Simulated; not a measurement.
# Lattice dynamics of Be2C (Fm-3m)

Wanted: phonon frequencies of Be2C (Fm-3m) and what follows from them.

Method: DFT LDA, scalar-relativistic, plane waves, PAW; PAW set soft_1.

The database entry behind the starting cell differs from later determinations by our own check (0.1 to 0.3 % short, probably kX units), so it need not match the best structure at ambient conditions.

## (1) Set-up

It takes space group Fm-3m (No. 225, cubic). The conventional cell has a = 4.330 Å, b = 4.330 Å, c = 4.330 Å, α = 90.00°, β = 90.00°, γ = 90.00°. Nearest to Be lie 4 C at 1.87 Å. C has 8 Be at 1.87 Å nearest. Farther neighbours are not listed.

## (2) Rough relaxation

A rough relaxation comes first, because large forces or stress need no tight tolerances yet.

Contents of input.yaml:

```yaml
crystal:
  lattice:
    - [0.0, 2.165, 2.165]
    - [2.165, 0.0, 2.165]
    - [2.165, 2.165, 0.0]
  atoms:
    - { symbol: Be, position: [0.25, 0.25, 0.25] }
    - { symbol: Be, position: [0.75, 0.75, 0.75] }
    - { symbol: C, position: [0.0, 0.0, 0.0] }
kpoints:
  mp_grid: { grid: [8, 8, 8] }
hamiltonian:
  xc: lda
  pseudopotentials: { kind: paw, paw: { folder: soft_1 }, xc_functional: pbe }
scf:
  occupations: { method: gaussian, width: 0.1 }
output:
  forces: true
  stress: true
  eigenvalues: true
relax:
  adjacent_minimum: "off"
  f_tol: 0.05
  max_steps: 80
  cell: { stress_tol: 0.5 }
```

Run with:

```sh
$ dft run input.yaml --threads 4 --pin off --max-ram 10240MiB --backend cpu --events-out ev --progress --plain --runs-dir out
```

Numbers of over 12 decimals in the logs are rounded to 6 here.

Log:

```text
The last accepted step is kept in <dir> (removed where the run ends without a failure and the disk answers)
Engine: dft, x86_64-unknown-linux-gnu
Pseudopotentials: kind: paw
Pseudopotential: Be, paw, valence charge 2, recommended cutoff 420 eV (normal), soft_1/Be.paw
Pseudopotential: C, paw, valence charge 4, recommended cutoff 420 eV (normal), soft_1/C.paw
Functional definition: SPW92
[...]
F+E_penalty+E_count = -420.36167078 eV   max|allowed force component| = 1.419e-16 eV/Å   (the final SCF, on the basis selected at the relaxed cell)
  cell:  # Å, volume = 19.4144 Å³
    - [0, 2.133197, 2.133197]
    - [2.133197, 0, 2.133197]
    - [2.133197, 2.133197, 0]
  atoms:
    - { symbol: Be, position: [0.250000, 0.250000, 0.250000] }
    - { symbol: Be, position: [0.75, 0.75, 0.75] }
    - { symbol: C, position: [0, 0, 0] }
[key lines of the parts left out:]
SCF converged after 4 iterations
Free energy (F): -420.361671 eV
Fermi energy:    10.479682 eV
P = ⅓ Tr σ = 0.2034 GPa (2.034 kbar)
```

It took 0.73 s on 4 threads of Intel Xeon Platinum 8488C (Sapphire Rapids), shared host; peak memory 0.4 GiB.

Relaxation path:

```csv
step,energy less that of the first step (eV),largest force component (eV/Å),pressure (GPa),volume (Å³)
1,0.0000,0.0000,-8.75,20.30
2,-0.0175,0.0000,-4.91,19.90
3,-0.0253,0.0000,0.28,19.41
4*,-0.0244,0.0000,0.20,19.41
```

Relaxation steps marked * repeat the geometry before them on a plane-wave basis chosen anew for their cell, so energy and pressure can jump there.

Forces are held to the 48 operations that the run works with; a distortion that breaks them can't arise in this run.

```csv
"conventional cell, symmetrised",before,after,change
a (Å),4.330,4.266,-1.5 %
b (Å),4.330,4.266,-1.5 %
c (Å),4.330,4.266,-1.5 %
volume (Å³/atom),6.77,6.47,-4.3 %
```

Final coordinates:

```xyz
3
Lattice="0.0000 2.1332 2.1332 2.1332 0.0000 2.1332 2.1332 2.1332 0.0000" Properties=species:S:1:pos:R:3 pbc="T T T"
Be    1.0666    1.0666    1.0666
Be    3.1998    3.1998    3.1998
C     0.0000    0.0000    0.0000
```

This step gave:

```yaml
pressure: 0.2034 GPa
gap_on_the_k_mesh: 1.207 eV
volume_per_atom: 6.471 Å³
direct_gap_on_mesh: 4.114 eV
```

In this step the volume went from 6.77 to 6.47 Å³/atom.

## (3) Bringing the structure to rest

The cell and atoms are relaxed, since residual forces and stress would shift the frequencies.

input.yaml, the sections that differ from step 2:

```yaml
crystal:
  lattice:
    - [0.0, 2.1331970347, 2.1331970347]
    - [2.1331970347, 0.0, 2.1331970347]
    - [2.1331970347, 2.1331970347, 0.0]
  atoms:
    - { symbol: Be, position: [0.25, 0.25, 0.25] }
    - { symbol: Be, position: [0.75, 0.75, 0.75] }
    - { symbol: C, position: [0.0, 0.0, 0.0] }
kpoints:
  mp_grid: { grid: [10, 10, 10] }
scf:
  occupations: { method: gaussian, width: 0.02 }
relax:
  adjacent_minimum: "off"
  f_tol: 0.005
  max_steps: 80
  cell: { stress_tol: 0.05 }
# hamiltonian, output: as in step 2
```

Log:

```text
[...]
Crystal: 3 atoms, lattice volume = 19.414 Å³
Basis set: ecut = 420 eV, 339 PW (Γ)
Bands: 8, of which v1, the nominal top of the filled ones, is band 4 counted from 1 (3 counted from 0)
Symmetry: 48 space group operations
[...]
k-points: 47 of 1000
[...]
--- Band table (eV; the first three rows and the last of 47) ---
[...]
--- Relaxed structure (3 steps of the walk, 3 accepted, 1 SCFs on fresh bases) ---
[...]
cell:  # Å, volume = 19.4321 Å³
    - [0, 2.133847, 2.133847]
    - [2.133847, 0, 2.133847]
    - [2.133847, 2.133847, 0]
  atoms:
    - { symbol: Be, position: [0.25, 0.25, 0.25] }
    - { symbol: Be, position: [0.750000, 0.750000, 0.750000] }
    - { symbol: C, position: [0, 0, 0] }
[key lines of the parts left out:]
SCF converged after 4 iterations
Free energy (F): -420.362054 eV
Fermi energy:    10.468424 eV
P = ⅓ Tr σ = 0.0045 GPa (0.045 kbar)
```

Wall time 0.97 s (4 threads); peak memory 0.39 GiB.

Little changed from the start: no atom moved by 0.005 Å and no cell edge by 0.1 %.

Numbers from this step:

```yaml
pressure: 0.004460 GPa
volume_per_atom: 6.477 Å³
direct_gap_on_mesh: 4.112 eV
```

In this step the volume went from 6.47 to 6.48 Å³/atom.

## (4) Tight relaxation

Phonons need a cell at rest on their own settings, so the relaxation is repeated with tight tolerances on forces and stress, using the mesh and the filling of the phonon run that follows.

Contents of input.yaml:

```yaml
crystal:
  lattice:
    - [0.0, 2.1338466419, 2.1338466419]
    - [2.1338466419, 0.0, 2.1338466419]
    - [2.1338466419, 2.1338466419, 0.0]
  atoms:
    - { symbol: Be, position: [0.25, 0.25, 0.25] }
    - { symbol: Be, position: [0.75, 0.75, 0.75] }
    - { symbol: C, position: [0.0, 0.0, 0.0] }
kpoints:
  mp_grid: { grid: [12, 12, 12] }
hamiltonian:
  xc: lda
  pseudopotentials: { kind: paw, paw: { folder: soft_1 }, xc_functional: pbe }
scf:
  occupations: { method: fixed }
output:
  forces: true
  stress: true
  eigenvalues: true
  write_density: true
  write_potential: true
  elf: true
  volumetric_format: npy
relax:
  adjacent_minimum: "off"
  f_tol: 0.001
  max_steps: 60
  cell: { stress_tol: 0.01 }
```

Log:

```text
[...]
Crystal: 3 atoms, lattice volume = 19.432 Å³
Basis set: ecut = 420 eV, 339 PW (Γ)
Bands: 8, of which v1, the nominal top of the filled ones, is band 4 counted from 1 (3 counted from 0)
Symmetry: 48 space group operations
[...]
k-points: 72 of 1728
[...]
--- Band table (eV; the first three rows and the last of 72) ---
[...]
--- Relaxed structure (1 steps of the walk, 1 accepted, 1 SCFs on fresh bases) ---
[...]
cell:  # Å, volume = 19.4321 Å³
    - [0.0, 2.1338466419, 2.1338466419]
    - [2.1338466419, 0.0, 2.1338466419]
    - [2.1338466419, 2.1338466419, 0.0]
  atoms:
    - { symbol: Be, position: [0.25, 0.25, 0.25] }
    - { symbol: Be, position: [0.75, 0.75, 0.75] }
    - { symbol: C, position: [0.0, 0.0, 0.0] }
[key lines of the parts left out:]
SCF converged after 3 iterations
Free energy (F): -420.362093 eV
Fermi energy:    9.864819 eV
P = ⅓ Tr σ = 0.0031 GPa (0.031 kbar)
```

Wall time 0.68 s (4 threads); peak memory 0.39 GiB.

Little changed from the start: no atom moved by 0.005 Å and no cell edge by 0.1 %.

This step gave:

```yaml
pressure: 0.003091 GPa
```

Electrostatic potential energy in the ac plane of a cell with a along [110], b along [-110] and c along [001] of the cube at fractional y = 0.000, with atoms of Be and C within 0.2 Å of it. With pseudopotentials it is smooth inside the atoms' cores, unlike the true potential.

Ten even steps from '_' (-41 eV) to '@' (11 eV), each cell a mean:
```
__--%%%%%%%%%%--__..**%%%%%%%%**..
++##%%++==++%%##++**%%##====##%%**
@@@@##--..--##@@@@@@%%++....++%%@@
@@@@##--::==##@@@@@@%%++::::++%%@@
@@@@%%##**##@@@@@@@@@@%%****%%@@@@
@@@@@@@@%%@@@@@@@@@@@@@@%%%%@@@@@@
@@@@@@%%%%%%@@@@@@@@@@@@%%%%@@@@@@
@@@@%%++==++%%@@@@@@@@##====##@@@@
@@@@##--..--##@@@@@@%%++....++%%@@
%%%%##--::==##%%%%%%%%++::::**%%%%
::++%%##**##%%++::--##%%****%%##--
__::%%@@%%@@%%::____++@@%%%%@@++__
```
Columns run along a (6.0 Å; values clipped at the 3rd and 97th percentile), rows up along c (4.3 Å), edges of the conventional cell, whose origin can differ from the input's. Atoms in or near the plane, at fractional coordinates: Be at (0.25, 0.25), Be at (0.75, 0.25), Be at (0.25, 0.75), Be at (0.75, 0.75), C at (0.00, 0.00), C at (0.50, 0.00).

Valence density in the ac plane of a cell with a along [110], b along [-110] and c along [001] of the cube at fractional y = 0.000, with atoms of Be and C within 0.2 Å of it. It is the smooth field of the valence electrons, not physical close to the nuclei.

Ten even steps from '0' (0.1 e/Å³) to '9' (1.7 e/Å³), each cell a mean:
```
98421248996211269
64311135653211236
22100012222100122
00000000000000000
00011100000011000
00011100000011000
00011100000011000
00000000000000000
11100011111100111
43210123432100123
86311136885211258
98421249996311369
```
Columns run along a (6.0 Å), rows up along c (4.3 Å), edges of the conventional cell, whose origin can differ from the input's. Atoms in or near the plane, at fractional coordinates: Be at (0.25, 0.25), Be at (0.75, 0.25), Be at (0.25, 0.75), Be at (0.75, 0.75), C at (0.00, 0.00), C at (0.50, 0.00).

ELF in the ac plane of a cell with a along [110], b along [-110] and c along [001] of the cube at fractional y = 0.000, with atoms of Be and C within 0.2 Å of it. It is the smooth field of the valence electrons, not physical close to the nuclei.

Ten even steps from '0' (0.00) to '9' (0.80), each cell a mean:
```
38974797359955995
89941499899722799
88510158887300378
43200024443100134
11122221111222211
00234320001344310
01233321001233210
22110112222110122
65300036665100156
99720279998500599
69962699679833898
16975796139956993
```
Columns run along a (6.0 Å), rows up along c (4.3 Å), edges of the conventional cell, whose origin can differ from the input's. Atoms in or near the plane, at fractional coordinates: Be at (0.25, 0.25), Be at (0.75, 0.25), Be at (0.25, 0.75), Be at (0.75, 0.75), C at (0.00, 0.00), C at (0.50, 0.00).

The forces vanish by symmetry and the pressure is 0.003 GPa, within the tolerances set. The cell now holds 6.48 Å³/atom.

## (5) Zone-centre response

The zone centre comes first: it holds the modes that light can see, as far as symmetry allows. The response to a homogeneous field gives the Born charges and the dielectric tensor, and its change with displacement the Raman tensors.

input.yaml, the sections that differ from step 4:

```yaml
output:
  eigenvalues: true
phonons:
  method: dfpt
  dielectric: true
  rigid_motions: translations
  raman: true
# crystal, kpoints, hamiltonian, scf: as in step 4
# relax: removed
```

Log:

```text
[...]
Crystal: 3 atoms, lattice volume = 19.432 Å³
Basis set: ecut = 420 eV, 339 PW (Γ), exchange–correlation on 48×48×48 points (8 copies of the dense FFT grid, shifted against one another)
Bands: 8, of which v1, the nominal top of the filled ones, is band 4 counted from 1 (3 counted from 0)
Symmetry: 48 space group operations
k-points: 280 of 1728 (irreducible under 4 space group operations, time reversal used)
[...]
SCF iter   1: F=—  HF=-421.127061 eV  |F-HF|=—  |Δ(HF+E_count)|=         —  Δρ=9.77e-2  dr2=2.42e0  ethr=3.10e-3  ⟨swp⟩=4.8  Hψ=14975  notcnv=0  defer=180
[...]
SCF iter   8: F=-420.362094 eV  HF=-420.362094 eV  |F-HF|=1.71e-13  |Δ(HF+E_count)|=  9.32e-12  Δρ=6.78e-8  dr2=2.44e-13  ethr=1.00e-12  ⟨swp⟩=3.5  Hψ=8727  notcnv=0
SCF 1 converged in 8 iterations: F = -420.362094 eV  dr2 = 2.44e-13
[...]
NSCF: frozen V_eff on 1 k-points
DFPT response loops at Γ: preconditioner auto → none (the input reference at scf.mixing.eps_inf says where Resta's filter doesn't serve); β = 0.50; Broyden in place of MSR1
── the response to a field inside a basis, on 12×12×12 k-points: an SCF that follows is theirs, and a resumed run solves both again ──
Bands: 5, of which v1, the nominal top of the filled ones, is band 4 counted from 1 (3 counted from 0)
k-points: 182
[...]
Eigensolver: Dense (182 Hₖ)
SCF iter   1: F=—  HF=-420.363067 eV  |F-HF|=—  |Δ(HF+E_count)|=         —  Δρ=2.62e-4  dr2=1.77e-6  ethr=1.00e-1
[...]
SCF iter   5: F=-420.363068 eV  HF=-420.363068 eV  |F-HF|=1.14e-13  |Δ(HF+E_count)|=  1.24e-11  Δρ=3.86e-8  dr2=1.23e-13  ethr=2.60e-12
SCF 1 converged in 5 iterations: F = -420.363068 eV  dr2 = 1.23e-13
[...]
SCF converged after 8 iterations
Free energy (F): -420.362094 eV
[...]
Internal energy: -420.362094 eV  (E = F + TS)
E sigma→0 (E₀):  -420.362094 eV
Fermi energy:    9.864819 eV
[...]
--- Band table (eV; the first three rows and the last of 280) ---
[...]
--- Phonons (Γ-DFPT): 2 representative perturbations + reference, on 280 of 1728 k-points (Σ response iterations 7) ---
  k mesh reduced under 4 symmetry operations, with k and −k counted as one. Each operation leaves every solved perturbation unchanged. A smaller set is not considered because the run solves the response to a homogeneous field
  ASR residual: 4.026e-5 → 0.000e0 eV/Å²; symmetrization residual: 1.146e-7 eV/Å²
  ASR residual per site (eV/Å²): 1.74e-7 1.74e-7 4.03e-5
  Γ frequencies (cm⁻¹): 0.00 0.00 0.00 674.95 674.95 674.95 722.30 722.30 722.30
  ε∞ (high-frequency dielectric tensor):
        6.837398     0.000000     0.000000
        0.000000     6.837398    -0.000000
        0.000000    -0.000000     6.837398
  ε⁰ (static dielectric tensor: ions relaxed, cell fixed):
       13.964768    -0.000000    -0.000000
       -0.000000    13.964768    -0.000000
       -0.000000    -0.000000    13.964768
  ε⁰ − ε∞ (ionic part):
        7.127370    -0.000000    -0.000000
       -0.000000     7.127370    -0.000000
       -0.000000    -0.000000     7.127370
  softest optical mode at Γ: 674.95 cm⁻¹; the repairs (sum rule, projections) moved no ω² at Γ by more than (0.97 cm⁻¹)²
  Born effective charges Z* (e; rows j = field, columns β = displacement):
    site 0:
         1.52004   -0.00000    0.00000
         0.00000    1.52004    0.00000
        -0.00000   -0.00000    1.52004
    site 1:
         1.52004   -0.00000   -0.00000
         0.00000    1.52004   -0.00000
         0.00000    0.00000    1.52004
    site 2:
        -3.04008    0.00000   -0.00000
        -0.00000   -3.04008   -0.00000
        -0.00000    0.00000   -3.04008
  Z* charge neutrality: 3.316e-4 e pre-enforcement
  solved inside a basis spanned on kpoints, on 12×12×12 k-points transformed towards the longest dipole: ε∞ is read to err by 1.9e-2, Z* by 1.0e-2 e (field_mesh: kpoints solves on kpoints); Z* is corrected for what the basis lacks
  Raman tensors (in the event stream and the table raman_tensors.tsv): an entry may err by 3.3e-4 Å², one of the second-order susceptibility by 8.0e-20 pm/V (basis, points and sum rule); their sum over the sites missed zero by 1.694e-16 Å² ahead of its enforcement
  optical modes at Γ without the LO–TO term, one row a degenerate level:
      ω (cm⁻¹)  modes    IR ((D/Å)²/amu)  static Raman (Å⁴/amu)  depolarisation
        674.95      3            88.7458                 0.0000               —
        722.30      3             0.0000                 1.7784           0.750
  optical modes at Γ + LO–TO along q̂ = [1.0000, 0.0000, 0.0000]:
      ω (cm⁻¹)  modes    IR ((D/Å)²/amu)  static Raman (Å⁴/amu)  depolarisation
        674.95      2            59.1639                 0.0000               —
        722.30      3             0.0000                 1.7784           0.750
        964.58      1            29.5819                 0.0000               —
  optical modes at Γ + LO–TO along q̂ = [0.0000, 1.0000, 0.0000]:
      ω (cm⁻¹)  modes    IR ((D/Å)²/amu)  static Raman (Å⁴/amu)  depolarisation
        674.95      2            59.1639                 0.0000               —
        722.30      3             0.0000                 1.7784           0.750
        964.58      1            29.5819                 0.0000               —
  optical modes at Γ + LO–TO along q̂ = [0.0000, 0.0000, 1.0000]:
      ω (cm⁻¹)  modes    IR ((D/Å)²/amu)  static Raman (Å⁴/amu)  depolarisation
        674.95      2            59.1639                 0.0000               —
        722.30      3             0.0000                 1.7784           0.750
        964.58      1            29.5819                 0.0000               —
```

Elapsed: 22 s, on 4 threads; peak memory 0.83 GiB.

The column dr2 measures how far the density is from self-consistency, as an energy; F and HF (Harris–Foulkes) agree once it is small.

Numbers from this step:

* sum-rule residual before enforcement: 4.03e-5 eV/Å²
* miss of the charge sum rule: 3.32e-4 e
* estimated error of the dielectric tensor: 0.01883
* estimated error of the Born charges: 0.01039 e
* point group: m-3m
* highest optical mode at the zone centre (no LO-TO term): 722.3 cm⁻¹
* lowest optical zone-centre mode: 675.0 cm⁻¹
* mean high-frequency dielectric constant: 6.837
* largest Born charge (third of the trace): -3.040 e
* mean static dielectric constant: 13.96
* top of the zone-centre spectrum with the field: 964.6 cm⁻¹

Without the LO-TO term. Patterns of degenerate modes are one choice out of their space. The modes at Γ (shares of kinetic energy by element, %):

| mode | frequency (cm⁻¹) | symmetry | Be % | C % |
| --- | --- | --- | --- | --- |
| 1 | 0.0 | acoustic | 60 | 40 |
| 2 | 0.0 | acoustic | 60 | 40 |
| 3 | 0.0 | acoustic | 60 | 40 |
| 4 | 675.0 | T1u | 40 | 60 |
| 5 | 675.0 | T1u | 40 | 60 |
| 6 | 675.0 | T1u | 40 | 60 |
| 7 | 722.3 | T2g | 100 | 0 |
| 8 | 722.3 | T2g | 100 | 0 |
| 9 | 722.3 | T2g | 100 | 0 |

Displacements in mode 5 (675.0 cm⁻¹), the largest set to 1:
```
Be1  0.00 -0.44 -0.67
Be2  0.00 -0.44 -0.67
C3   0.00  0.67  1.00
```

Displacements in mode 8 (722.3 cm⁻¹), the largest set to 1:
```
Be1  0.00 -0.12  1.00
Be2  0.00  0.12 -1.00
C3   0.00  0.00  0.00
```

Optical modes at the zone centre, without and with the macroscopic field of the longitudinal modes; each column is sorted by frequency, so a row need not hold one and the same mode. Modes with and without the field, by row:

| rank among optical modes | no field (cm⁻¹) | q along (1, 0, 0) (cm⁻¹) |
| --- | --- | --- |
| 1 | 675 | 675 |
| 2 | 675 | 675 |
| 3 | 675 | 722.3 |
| 4 | 722.3 | 722.3 |
| 5 | 722.3 | 722.3 |
| 6 | 722.3 | 964.6 |

Born charge (rows field, columns displacement) (e), principal values of the symmetric part by kind of site:

```csv
atom,atoms with these values,low,middle,high,mean
Be1,2,1.52,1.52,1.52,1.52
C3,1,-3.04,-3.04,-3.04,-3.04
```

In full for Be1:

```
1.52 0.00 0.00
0.00 1.52 0.00
0.00 0.00 1.52
```

High-frequency dielectric tensor:

```
6.84 0.00 0.00
0.00 6.84 0.00
0.00 0.00 6.84
```

Static dielectric tensor (ions relaxed, fixed cell):

```
13.96  0.00  0.00
 0.00 13.96  0.00
 0.00  0.00 13.96
```

Transverse modes. Infrared lines, with heights relative to the strongest:

```csv
position (cm⁻¹),label,relative intensity
675,T1u,100
722,T2g,0.0
```

Activity x (w_L - w)^4 (n + 1)/w, 532 nm, 300 K; modes without the macroscopic field alone. Raman lines, with heights relative to the strongest:

```
position (cm⁻¹)  label  relative intensity
            675    T1u                 0.0
            722    T2g                 100
```

Before it was imposed, the acoustic sum rule was missed by 4.0e-5 eV/Å² and the charge sum rule by 3.3e-4 e. Small misses are needed for a sound result but don't prove that mesh and cutoff are converged. The lowest optical mode is real, 675 cm⁻¹.

(Part 1 of 2 ends here.)

[Logs are printed without paths, hosts, clocks, repeated set-up lines and the standing remarks that a program may print on its own settings, such as how far it seeks lower states.]

[Hosts, paths, dates, database ids (printed as entryN), source tags and the programs' standing remarks are cut or masked in the printed files.]
